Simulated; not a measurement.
# BeNi (Pm-3m): cost and accuracy of phonon frequencies, part 3 of 3

Which level is worth its cost for the vibrations of BeNi (Pm-3m)?

DFT PBEsol, scalar-relativistic, plane waves, PAW (the session's first sound run).

So far. Step 7 (Relaxation at the next level, cutoff 1333.36 eV, level …): The volume is 8.63 Å³/atom, +0.1 % against the base level. Step 8 (Phonons at this level, cutoff 1333.36 eV, level PBEsol …): The highest optical mode at the zone centre (no LO-TO term) is 498.7 cm⁻¹, -0.3 cm⁻¹ against the base run, at a volume +0.1 % from the base. Acoustic zeros apart, the lowest mode solved is real, 178 cm⁻¹.

### Step 9. Comparing the runs

Times are for 4 threads of AMD EPYC 9R45, shared host. Results by setting:

```
no.                  level  highest optical mode at the zone centre (no LO-TO term) (cm⁻¹)  volume per atom (Å³)  time  memory (GiB)
  1            PBEsol, PAW                                                           499.0                 8.618  17 s          0.85
  2               LDA, PAW                                                           507.9                 8.334  16 s          0.83
  3  PBEsol, PseudoDojo NC                                                           498.7                 8.630  43 s           2.2
```

The runs together. Phonon density of states against wavenumber; read off at these points; values in 1/cm⁻¹/cell:

```
wavenumber (cm⁻¹)  PBEsol, PAW  LDA, PAW  PBEsol, PseudoDojo NC
                2            0         0                      0
               18       2.0e-5    2.0e-5                 2.0e-5
               32       1.5e-4    1.4e-4                 1.5e-4
               48       3.4e-4    3.2e-4                 3.4e-4
               58       5.3e-4    5.0e-4                 5.4e-4
               72       8.9e-4    8.2e-4                 9.0e-4
               88      0.00139    0.0013                0.00141
              102       0.0021   0.00194                0.00214
              118      0.00308   0.00282                0.00314
              132      0.00448   0.00409                0.00457
              142      0.00589   0.00532                0.00602
              158      0.00904   0.00794                 0.0093
              172       0.0156    0.0131                 0.0163
              188       0.0449    0.0329                 0.0450
              202       0.0345    0.0293                 0.0364
              218       0.0273    0.0287                 0.0275
              228        0.039    0.0284                 0.0422
              232       0.0444    0.0366                 0.0412
              242       0.0231    0.0343                 0.0211
              258      0.00397   0.00818                 0.0037
              272       4.9e-4   0.00229                 2.2e-4
              288            0         0                      0
              302            0         0                      0
              312            0         0                      0
              328            0         0                      0
              342            0         0                      0
              358            0         0                      0
              372            0         0                      0
              388            0         0                      0
              398            0         0                      0
              412            0         0                      0
              428            0         0                      0
              442            0         0                      0
              458            0         0                      0
              472            0         0                      0
              482      0.00643         0                0.00832
              498       0.0988    0.0535                  0.101
              502        0.162    0.0838                  0.159
              512       0.0386     0.150                 0.0394
              528       8.3e-4    0.0440                 6.0e-4
```

The runs together, line C_V. C_V against temperature; values in J/mol-atom/K:

```
temperature (K)  PBEsol, PAW  LDA, PAW  PBEsol, PseudoDojo NC
              0            0         0                      0
             50          1.6      1.49                   1.62
            100         7.02      6.80                   7.06
            150         11.6      11.3                   11.6
            200         15.1      14.9                   15.1
            250         17.6      17.4                   17.6
            300         19.4      19.2                   19.4
            350         20.6      20.5                   20.6
            400         21.5      21.4                   21.5
            450         22.1      22.0                   22.1
            500         22.6      22.5                   22.6
            550         23.0      22.9                   23.0
            600         23.3      23.2                   23.3
            650         23.5      23.5                   23.5
            700         23.7      23.7                   23.7
            750         23.9      23.8                   23.9
            800         24.0      24.0                   24.0
            850         24.1      24.1                   24.1
            900         24.2      24.2                   24.2
            950         24.3      24.2                   24.3
           1000         24.3      24.3                   24.3
```

### Step 10. Relaxation at the next level, cutoff 250 eV, level PBEsol, PAW, 250 eV

This rung keeps the level and lowers the cutoff, to see what a cheap basis costs in accuracy. The cell is relaxed at this level first, starting from the base cell; the level goes from PBEsol, PAW to PBEsol, PAW, 250 eV, with a cutoff of 250 eV.

This step: DFT PBEsol, scalar-relativistic, plane waves, PAW.

Contents of input.yaml:

```yaml
crystal:
  lattice:
    - [2.5831122715, 0.0, 0.0]
    - [0.0, 2.5831122715, 0.0]
    - [0.0, 0.0, 2.5831122715]
  atoms:
    - { symbol: Be, position: [0.0, 0.0, 0.0] }
    - { symbol: Ni, position: [0.5, 0.5, 0.5] }
kpoints:
  mp_grid: { grid: [16, 16, 16] }
hamiltonian:
  xc: pbesol
scf:
  occupations: { method: methfessel_paxton, width: 0.15 }
output:
  forces: true
  stress: true
  eigenvalues: true
basis:
  ecutwfc: 250.0
relax:
  adjacent_minimum: "off"
  f_tol: 0.001
  max_steps: 60
  cell: { stress_tol: 0.01 }
```

Run with:

```sh
dft run input.yaml --threads 4 --pin off --max-ram 7168MiB --backend cpu --events-out ev --progress --plain --runs-dir out
```

Numbers of over 12 decimals in the logs are rounded to 6 here.

What it wrote:

```text
Warning: basis.ecutwfc = 250 eV is below the records' recommended 420 eV, and the density's cutoff is lower with it unless basis.ecutrho_ratio is high enough to keep the records' density cutoff: compare with a run at a higher cutoff
Engine: dft, x86_64-unknown-linux-gnu
Pseudopotentials: kind: paw
Pseudopotential: Be, paw, valence charge 2, recommended cutoff 420 eV (normal), Be.paw
[...]
cell:  # Å, volume = 17.9995 Å³
    - [2.620716, 0, 0]
    - [0, 2.620716, 0]
    - [0, 0, 2.620716]
  atoms:
    - { symbol: Be, position: [0, 0, 0] }
    - { symbol: Ni, position: [0.5, 0.5, 0.5] }
[key lines of the parts left out:]
Free energy (F): -5893.738699 eV
Fermi energy:    14.287925 eV
P = ⅓ Tr σ = -0.0511 GPa (-0.511 kbar)
```

Elapsed: 14 s, on 4 threads of AMD EPYC 9R45, shared host; peak memory 0.38 GiB.

The run stopped before the relaxation met all its tests.

The program's message: “variable-cell relaxation did not converge after 61 `relax_step` rows, as none of its last 23 fresh-basis SCF(s) at a relaxed cell met both thresholds with a finite energy. The last misses `relax.cell. …”

### Step 11. The ladder

All rungs together, with their cost.

Cost is the CPU time of the rung's last relaxation and its phonon run. Ladder, by row:

```
                level  volume (Å³/atom)  gap on mesh (eV)  highest optical mode at Γ (cm⁻¹)  lowest solved mode, acoustic zeros apart (cm⁻¹)  highest frequency (cm⁻¹)  zero-point energy (eV/cell)  mean ε∞  core-minutes
          PBEsol, PAW             8.618                 0                               499                                            179.3                     526.6                            –        –             1
             LDA, PAW             8.334                 0                             507.9                                            184.3                     539.8                            –        –           1.1
PBEsol, PseudoDojo NC              8.63                 0                             498.7                                              178                     526.3                            –        –           2.9
```

### Step 12. Outcome

| Item | Value |
| --- | --- |
| highest optical mode at the zone centre (no LO-TO term), PBEsol, PAW | 499 cm⁻¹ |
| highest optical mode at the zone centre (no LO-TO term), LDA, PAW | 508 cm⁻¹ |
| highest optical mode at the zone centre (no LO-TO term), PBEsol, PseudoDojo NC | 499 cm⁻¹ |

**Reading.** Across the rungs the highest optical mode at the zone centre (no LO-TO term) spans 499 cm⁻¹ (PBEsol, PseudoDojo NC) to 508 cm⁻¹ (LDA, PAW), a spread of 1.8 % of the base value, while the cell spans 8.33 (LDA, PAW) to 8.63 Å³/atom (PBEsol, PseudoDojo NC). Rung by rung, a larger cell goes with a softer mode, which suggests that volume drives much of the spread. The phonon runs cost from 57 s (LDA, PAW) to 2.7 min (PBEsol, PseudoDojo NC) of CPU time. No phonons came of PBEsol, PAW, 250 eV: the run did not converge. With no gap, or one that is small against the smearing, the frequencies hang on the k mesh and the smearing, most of all near Kohn anomalies. The phonon runs are without spin polarisation, although Ni often carries a moment. A phonon run warned that its eigensolver left some bands unconverged in a pass. These are harmonic frequencies at zero temperature: anharmonic shifts, linewidths and thermal expansion are left out.

[Logs are printed without paths, hosts, clocks, repeated set-up lines and the standing remarks that a program may print on its own settings, such as how far it seeks lower states.]

[Hosts, paths, dates, database ids (printed as entryN), source tags and the programs' standing remarks are cut or masked in the printed files.]
